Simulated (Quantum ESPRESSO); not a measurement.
# The valence band of MgSe as photoemission sees it, part 4 of 18

Wanted: projected DOS of MgSe, weighted into photoemission and X-ray emission spectra, at several levels of theory.

Quantum ESPRESSO 7.5; DFT, PBEsol, plane waves, ultrasoft GBRV pseudopotentials, scalar-relativistic (the session's first sound run).

So far. Step 2 (The base run: self-consistent run): At this level the gap is 1.77 eV on the k-mesh of the self-consistent run, which can miss the band edges.

The database entry behind the starting cell differs from later determinations by our own check (0.1 to 0.3 % short, probably kX units), so it need not match the best structure at ambient conditions.

### 5. The base run: bands

The bands are solved at chosen points on the fixed potential.

The input, bands.in:

```
&control
  calculation = 'bands'
  prefix = 'pes'
  outdir = './tmp'
  pseudo_dir = './pp'
  verbosity = 'high'
/
&system
  ibrav = 0
  nat = 2
  ntyp = 2
  ecutwfc = 40.0
  ecutrho = 200.0
  occupations = 'smearing'
  nbnd = 16
  smearing = 'fd'
  degauss = 0.00147
/
&electrons
  conv_thr = 1.2e-08
  mixing_beta = 0.5
  electron_maxstep = 120
  diago_full_acc = .true.
/
ATOMIC_SPECIES
Se 78.9710 se_pbesol_v1.uspp.F.UPF
Mg 24.3050 mg_pbesol_v1.4.uspp.F.UPF
CELL_PARAMETERS angstrom
 0.000000000 2.725500000 2.725500000
 2.725500000 0.000000000 2.725500000
 2.725500000 2.725500000 0.000000000
ATOMIC_POSITIONS crystal
Se 0.500000000 0.500000000 0.500000000
Mg 0.000000000 0.000000000 0.000000000
K_POINTS crystal
92
 0.00000000 0.00000000 0.00000000 1
 0.03333333 0.00000000 0.03333333 1
 0.06666667 0.00000000 0.06666667 1
 0.10000000 0.00000000 0.10000000 1
 0.13333333 0.00000000 0.13333333 1
 0.16666667 0.00000000 0.16666667 1
 ! [... 84 more points ...]
 0.50000000 0.01666667 0.51666667 1
 0.50000000 0.00000000 0.50000000 1
```

Started as:

```bash
> OMP_NUM_THREADS=1 mpirun -n 4 pw.x -nk 4 -in bands.in > bands.out
```

What it wrote:

```text
[banner, memory and clock lines left out]
Program PWSCF v.7.5 starts

          URL

     Atomic positions and unit cell read from directory:
     ./tmp/pes.save/

     Message from routine setup:
     using ibrav=0 with symmetry is DISCOURAGED, use correct ibrav instead

     G-vector sticks info

     bravais-lattice index     =            0
     lattice parameter (alat)  =       7.2838  a.u.
     unit-cell volume          =     273.2531 (a.u.)^3
     number of atoms/cell      =            2
     number of atomic types    =            2
     number of electrons       =        16.00
     number of Kohn-Sham states=           16
     kinetic-energy cutoff     =      40.0000  Ry
     charge density cutoff     =     200.0000  Ry
     Exchange-correlation= SLA  PW   PSX  PSC
                           (   1   4  10   8   0   0   0)

     celldm(1)=   7.283834  celldm(2)=   0.000000  celldm(3)=   0.000000
     celldm(4)=   0.000000  celldm(5)=   0.000000  celldm(6)=   0.000000

     crystal axes: (cart. coord. in units of alat)
               a(1) = (   0.000000   0.707107   0.707107 )
               a(2) = (   0.707107   0.000000   0.707107 )
               a(3) = (   0.707107   0.707107   0.000000 )

     reciprocal axes: (cart. coord. in units 2 pi/alat)
               b(1) = ( -0.707107  0.707107  0.707107 )
               b(2) = (  0.707107 -0.707107  0.707107 )
               b(3) = (  0.707107  0.707107 -0.707107 )

     PseudoPot. # 1 for Se read from file:
     ./pp/se_pbesol_v1.uspp.F.UPF
     Pseudo is Ultrasoft + core correction, Zval =  6.0
     Generated by new atomic code, or converted to UPF format
     Using radial grid of  877 points,  6 beta functions with:
                l(1) =   0
                l(2) =   0
                l(3) =   1
                l(4) =   1
                l(5) =   2
                l(6) =   2
     Q(r) pseudized with  8 coefficients,  rinner =    1.300   1.300   1.300
                                                       1.300   1.300

     PseudoPot. # 2 for Mg read from file:
     ./pp/mg_pbesol_v1.4.uspp.F.UPF
     Pseudo is Ultrasoft, Zval = 10.0
     Generated by new atomic code, or converted to UPF format
     Using radial grid of  821 points,  7 beta functions with:
                l(1) =   0
                l(2) =   0
                l(3) =   0
                l(4) =   1
                l(5) =   1
                l(6) =   2
                l(7) =   2
     Q(r) pseudized with  8 coefficients,  rinner =    1.200   1.200   1.200
                                                       1.200   1.200

     atomic species   valence    mass     pseudopotential
     Se                6.00    78.97100     Se( 1.00)
     Mg               10.00    24.30500     Mg( 1.00)

     48 Sym. Ops., with inversion, found

                                    s                        frac. trans.

      isym =  1     identity

 cryst.   s( 1) = (     1          0          0      )
                  (     0          1          0      )
                  (     0          0          1      )

 cart.    s( 1) = (  1.0000000 -0.0000000  0.0000000 )
                  ( -0.0000000  1.0000000  0.0000000 )
                  ( -0.0000000  0.0000000  1.0000000 )

      isym =  2     180 deg rotation - cart. axis [0,0,1]

 cryst.   s( 2) = (     0          1         -1      )
                  (     1          0         -1      )
                  (     0          0         -1      )

 cart.    s( 2) = ( -1.0000000  0.0000000  0.0000000 )
                  (  0.0000000 -1.0000000  0.0000000 )
                  (  0.0000000 -0.0000000  1.0000000 )

      isym =  3     180 deg rotation - cart. axis [0,1,0]

 cryst.   s( 3) = (     0         -1          1      )
                  (     0         -1          0      )
                  (     1         -1          0      )

 cart.    s( 3) = ( -1.0000000 -0.0000000 -0.0000000 )
                  (  0.0000000  1.0000000 -0.0000000 )
                  (  0.0000000  0.0000000 -1.0000000 )

      isym =  4     180 deg rotation - cart. axis [1,0,0]

 cryst.   s( 4) = (    -1          0          0      )
                  (    -1          0          1      )
                  (    -1          1          0      )

 cart.    s( 4) = (  1.0000000  0.0000000 -0.0000000 )
                  ( -0.0000000 -1.0000000 -0.0000000 )
                  ( -0.0000000 -0.0000000 -1.0000000 )

      isym =  5     180 deg rotation - cart. axis [1,1,0]

 cryst.   s( 5) = (    -1          0          1      )
[...]
cart.    s( 5) = ( -0.0000000  1.0000000 -0.0000000 )
[...]
isym =  6     180 deg rotation - cart. axis [1,-1,0]

 cryst.   s( 6) = (     0         -1          0      )
[...]
cart.    s( 6) = (  0.0000000 -1.0000000 -0.0000000 )
[...]
isym =  7      90 deg rotation - cart. axis [0,0,-1]

 cryst.   s( 7) = (     0          1          0      )
[...]
cart.    s( 7) = (  0.0000000  1.0000000  0.0000000 )
[...]
isym =  8      90 deg rotation - cart. axis [0,0,1]

 cryst.   s( 8) = (     1          0         -1      )
[...]
cart.    s( 8) = ( -0.0000000 -1.0000000  0.0000000 )
[...]
isym =  9     180 deg rotation - cart. axis [1,0,1]

 cryst.   s( 9) = (    -1          1          0      )
[...]
cart.    s( 9) = (  0.0000000  0.0000000  1.0000000 )
[...]
isym = 10     180 deg rotation - cart. axis [-1,0,1]

 cryst.   s(10) = (     0          0         -1      )
[...]
cart.    s(10) = ( -0.0000000  0.0000000 -1.0000000 )
[...]
isym = 11      90 deg rotation - cart. axis [0,1,0]

 cryst.   s(11) = (     0          0          1      )
[...]
cart.    s(11) = ( -0.0000000 -0.0000000  1.0000000 )
[...]
isym = 12      90 deg rotation - cart. axis [0,-1,0]

 cryst.   s(12) = (     1         -1          0      )
[...]
cart.    s(12) = (  0.0000000 -0.0000000 -1.0000000 )
[...]
isym = 13     180 deg rotation - cart. axis [0,1,1]

 cryst.   s(13) = (     1          0          0      )
[...]
cart.    s(13) = ( -1.0000000  0.0000000 -0.0000000 )
[...]
isym = 14     180 deg rotation - cart. axis [0,1,-1]

 cryst.   s(14) = (    -1          0          0      )
[...]
cart.    s(14) = ( -1.0000000 -0.0000000  0.0000000 )
[...]
isym = 15      90 deg rotation - cart. axis [-1,0,0]

[...]
k(   92) = (   0.5000000   0.0000000   0.5000000), wk =   0.0217391

     Dense  grid:    13107 G-vectors     FFT dimensions: (  36,  36,  36)

     Smooth grid:     9377 G-vectors     FFT dimensions: (  30,  30,  30)

     Dynamical RAM for                 wfc:       0.28 MB

     Dynamical RAM for     wfc (w. buffer):       0.28 MB

     Dynamical RAM for           str. fact:       0.40 MB

     Dynamical RAM for           local pot:       0.00 MB

     Dynamical RAM for          nlocal pot:       0.66 MB

     Dynamical RAM for                qrad:       3.03 MB

     Dynamical RAM for          rho,v,vnew:       1.67 MB

     Dynamical RAM for           G-vectors:       0.82 MB

     Dynamical RAM for          h,s,v(r/c):       0.05 MB

     Dynamical RAM for          <psi|beta>:       0.01 MB

     Dynamical RAM for                 psi:       0.57 MB

     Dynamical RAM for                hpsi:       0.57 MB

     Dynamical RAM for                spsi:       0.57 MB

     Dynamical RAM for      wfcinit/wfcrot:       0.58 MB

     Dynamical RAM for           addusdens:      10.45 MB

     The potential is recalculated from file :
     ./tmp/pes.save/charge-density

     Starting wfcs are    9 randomized atomic wfcs +    7 random wfcs

     Band Structure Calculation
     Davidson diagonalization with overlap

     Computing kpt #:     1  of    23 on this pool

     Computing kpt #:     2  of    23 on this pool

     Computing kpt #:     3  of    23 on this pool

     Computing kpt #:     4  of    23 on this pool

     Computing kpt #:     5  of    23 on this pool

     Computing kpt #:     6  of    23 on this pool

     Computing kpt #:     7  of    23 on this pool

     Computing kpt #:     8  of    23 on this pool

     Computing kpt #:     9  of    23 on this pool

     Computing kpt #:    10  of    23 on this pool

     Computing kpt #:    11  of    23 on this pool

     Computing kpt #:    12  of    23 on this pool

     Computing kpt #:    13  of    23 on this pool

     Computing kpt #:    14  of    23 on this pool

     Computing kpt #:    15  of    23 on this pool

     Computing kpt #:    16  of    23 on this pool

     Computing kpt #:    17  of    23 on this pool

     Computing kpt #:    18  of    23 on this pool

     Computing kpt #:    19  of    23 on this pool

     Computing kpt #:    20  of    23 on this pool

     Computing kpt #:    21  of    23 on this pool

     Computing kpt #:    22  of    23 on this pool

     Computing kpt #:    23  of    23 on this pool

     ethr =  7.50E-11,  avg # of iterations = 57.2

     End of band structure calculation

          k = 0.0000 0.0000 0.0000 (  1211 PWs)   bands (ev):

   -68.8497 -35.8051 -35.8051 -35.8051  -6.8448   6.1297   6.1297   6.1297
     8.6278  13.4733  13.4733  13.4733  16.0960  16.0960  16.9186  17.3268

          k = 0.0000 0.0471-0.0000 (  1195 PWs)   bands (ev):

   -68.8497 -35.8051 -35.8051 -35.8051  -6.8318   5.9966   6.1010   6.1010
     8.7785  13.3699  13.5268  13.5268  15.6729  16.1148  17.0662  17.3618

          k = 0.0000 0.0943-0.0000 (  1199 PWs)   bands (ev):

   -68.8497 -35.8052 -35.8051 -35.8051  -6.7932   5.6684   6.0181   6.0181
     9.1567  13.1026  13.6830  13.6830  14.9430  16.1711  17.4663  17.4677

          k =-0.0000 0.1414 0.0000 (  1195 PWs)   bands (ev):

   -68.8497 -35.8054 -35.8052 -35.8052  -6.7298   5.2519   5.8901   5.8901
     9.6439  12.7490  13.9295  13.9295  14.1970  16.2644  17.6475  17.6475

          k =-0.0000 0.1886 0.0000 (  1179 PWs)   bands (ev):

   -68.8496 -35.8056 -35.8053 -35.8053  -6.6432   4.8083   5.7291   5.7291
    10.1473  12.3657  13.5190  14.2490  14.2490  16.3939  17.9057  17.9057

          k = 0.0000 0.2357-0.0000 (  1171 PWs)   bands (ev):

   -68.8496 -35.8059 -35.8054 -35.8054  -6.5357   4.3668   5.5480   5.5480
    10.5486  11.9842  13.0177  14.6223  14.6223  16.5584  18.2478  18.2478

          k =-0.0000 0.2828 0.0000 (  1170 PWs)   bands (ev):

   -68.8496 -35.8062 -35.8055 -35.8055  -6.4103   3.9420   5.3582   5.3582
    10.6438  11.6215  12.8942  15.0310  15.0310  16.7561  18.6791  18.6791

          k =-0.0000 0.3300 0.0000 (  1174 PWs)   bands (ev):

   -68.8496 -35.8065 -35.8057 -35.8057  -6.2709   3.5423   5.1694   5.1694
    10.3649  11.2866  13.2167  15.4597  15.4597  16.9843  19.2031  19.2031

          k = 0.0000 0.3771-0.0000 (  1174 PWs)   bands (ev):

[...]
k = 0.0000 0.4243-0.0000 (  1166 PWs)   bands (ev):

[...]
k = 0.0000 0.4714-0.0000 (  1174 PWs)   bands (ev):

[...]
k =-0.0000 0.5185 0.0000 (  1174 PWs)   bands (ev):

[...]
k =-0.0000 0.5657 0.0000 (  1162 PWs)   bands (ev):

[...]
k =-0.0000 0.6128 0.0000 (  1170 PWs)   bands (ev):

[...]
k = 0.0000 0.6600-0.0000 (  1162 PWs)   bands (ev):

[...]
k = 0.0000 0.7071 0.0000 (  1162 PWs)   bands (ev):

[...]
k = 0.0118 0.7071 0.0118 (  1162 PWs)   bands (ev):

[...]
k = 0.0236 0.7071 0.0236 (  1162 PWs)   bands (ev):

[...]
k = 0.0354 0.7071 0.0354 (  1162 PWs)   bands (ev):

[...]
k = 0.0471 0.7071 0.0471 (  1160 PWs)   bands (ev):

[...]
k = 0.0589 0.7071 0.0589 (  1164 PWs)   bands (ev):

[...]
k = 0.0707 0.7071 0.0707 (  1168 PWs)   bands (ev):

[...]
k = 0.0825 0.7071 0.0825 (  1164 PWs)   bands (ev):

[...]
k = 0.0943 0.7071 0.0943 (  1160 PWs)   bands (ev):

[...]
k = 0.1061 0.7071 0.1061 (  1160 PWs)   bands (ev):

[...]
k = 0.1179 0.7071 0.1179 (  1156 PWs)   bands (ev):

[...]
k = 0.1296 0.7071 0.1296 (  1154 PWs)   bands (ev):

[...]
k = 0.1414 0.7071 0.1414 (  1152 PWs)   bands (ev):

[...]
k = 0.1532 0.7071 0.1532 (  1152 PWs)   bands (ev):

[...]
k = 0.1650 0.7071 0.1650 (  1152 PWs)   bands (ev):

[...]
k = 0.4596 0.4596-0.0000 (  1155 PWs)   bands (ev):

[...]
k = 0.4243 0.4243-0.0000 (  1165 PWs)   bands (ev):

[...]
k = 0.2121 0.2121-0.0000 (  1165 PWs)   bands (ev):

[...]
k = 0.1061 0.1061-0.0000 (  1183 PWs)   bands (ev):

[...]
k = 0.3536 0.6835 0.0236 (  1164 PWs)   bands (ev):

[...]
k = 0.3536 0.7071 0.0000 (  1176 PWs)   bands (ev):

[...]
k = 0.3300 0.7071 0.0000 (  1164 PWs)   bands (ev):

[...]
k = 0.3064 0.7071 0.0000 (  1160 PWs)   bands (ev):

[...]
k = 0.2828 0.7071 0.0000 (  1160 PWs)   bands (ev):

[...]
k = 0.2593 0.7071 0.0000 (  1168 PWs)   bands (ev):

[...]
k = 0.2357 0.7071-0.0000 (  1166 PWs)   bands (ev):

[...]
9.6905  11.8329  14.2863  15.5306  18.6684  19.9485  20.7340  22.4105

          k = 0.2121 0.7071-0.0000 (  1172 PWs)   bands (ev):

   -68.8495 -35.8079 -35.8068 -35.8064  -5.3705   2.1770   3.5533   3.7767
     9.4168  11.5209  14.6784  15.8979  18.5902  20.1390  20.6581  22.3580

          k = 0.1886 0.7071-0.0000 (  1168 PWs)   bands (ev):

   -68.8495 -35.8080 -35.8067 -35.8064  -5.3743   2.1036   3.6850   3.8494
     9.1495  11.2287  15.0875  16.2484  18.5204  20.3455  20.5629  22.3066

          k = 0.1650 0.7071 0.0000 (  1164 PWs)   bands (ev):

   -68.8495 -35.8080 -35.8067 -35.8064  -5.3781   2.0384   3.8122   3.9277
     8.8948  10.9590  15.5087  16.5761  18.4588  20.4440  20.5693  22.2580

          k = 0.1414 0.7071 0.0000 (  1164 PWs)   bands (ev):

   -68.8495 -35.8081 -35.8066 -35.8064  -5.3818   1.9816   3.9323   4.0088
[... further rows ...]
```

The job ended after 9.3 s (4 MPI ranks of Arm Neoverse V2, shared host; 37 s of CPU time).

This step gave:

```
gap on the path              : 1.767 eV
least direct gap on the path : 2.498 eV
valence top on path          : -1.00e-4 eV
```

The electronic bands at the labelled points (eV, zero at the valence-band maximum; v1 is the highest filled band, c1 the lowest empty one):

| point | v4 | v3 | v2 | v1 | c1 | c2 |
| --- | --- | --- | --- | --- | --- | --- |
| Γ | -12.97 | 0.00 | 0.00 | 0.00 | 2.50 | 7.34 |
| 0.47 of the way | -12.40 | -2.59 | -0.96 | -0.96 | 4.24 | 5.16 |
| X | -11.52 | -4.31 | -1.80 | -1.80 | 1.77 | 3.84 |
| 0.53 of the way | -11.52 | -4.17 | -2.48 | -1.70 | 2.31 | 4.58 |
| U | -11.53 | -3.81 | -3.37 | -1.45 | 2.99 | 6.20 |
| jump to K | -11.53 | -3.81 | -3.37 | -1.45 | 2.99 | 6.20 |
| 0.53 of the way | -12.35 | -3.10 | -1.42 | -0.23 | 5.14 | 6.53 |
| Γ | -12.97 | 0.00 | 0.00 | 0.00 | 2.50 | 7.34 |
| 0.53 of the way | -12.42 | -3.27 | -0.35 | -0.35 | 4.01 | 6.91 |
| L | -11.84 | -4.99 | -0.59 | -0.59 | 3.71 | 6.05 |
| 0.47 of the way | -11.69 | -4.54 | -2.12 | -1.15 | 4.77 | 5.21 |
| W | -11.49 | -3.36 | -3.36 | -2.58 | 4.53 | 6.92 |
| 0.47 of the way | -11.50 | -4.03 | -2.44 | -2.28 | 3.02 | 5.10 |
| X | -11.52 | -4.31 | -1.80 | -1.80 | 1.77 | 3.84 |

The electronic bands as a text plot (rows in eV, shown from -8.0 to 3.8 only):

```
    3.6 |  +   +     +     +        +     +    ++++         +
    3.1 | +     ++       ++          +  ++                   +
    2.6 |+        +     +             ++                      +
    2.1 |          +   +                                       +
    1.6 |           +++                                         +
    1.1 |
    0.6 |
    0.1 |*                        ********
   -0.4 |*****                 *** ****** ********
   -0.8 |  *  *             ***  **  *   *        ****
   -1.3 |   *  ****      ***        *               * **
   -1.8 |    *     ******       *  *      *          *  *      **
   -2.3 |              *      **  *        *          *  * ****
   -2.8 |     **        *    *   *          *          ** * *
   -3.3 |       *        * **   *                        ***
   -3.8 |        **      *******             *          ** ***
   -4.3 |          ******                     *       **      ***
   -4.8 |                                      *******
   -5.3 |
   -5.8 |
   -6.3 |
   -6.8 |
   -7.3 |
   -7.8 |
         Γ           X  U|K            Γ         L        W     X
```

At this level the gap is 1.77 eV on the path.

The path shows an indirect gap of 1.77 eV (valence top at Γ, conduction bottom at X). The least direct gap is 2.50 eV.

(Part 4 of 18 ends here.)

[Logs are printed without paths, hosts, clocks, repeated set-up lines and the standing remarks that a program may print on its own settings, such as how far it seeks lower states.]

[Hosts, paths, dates, database ids (printed as entryN), source tags and the programs' standing remarks are cut or masked in the printed files.]

[Maps of the electrostatic potential energy from the unnamed code leave out the sawtooth potential of an applied field or a dipole correction, so their vacuum need not be flat; work functions include it.]

[Peak lists hold at most the 14 tallest peaks of each spectrum; further lines can be left out.]
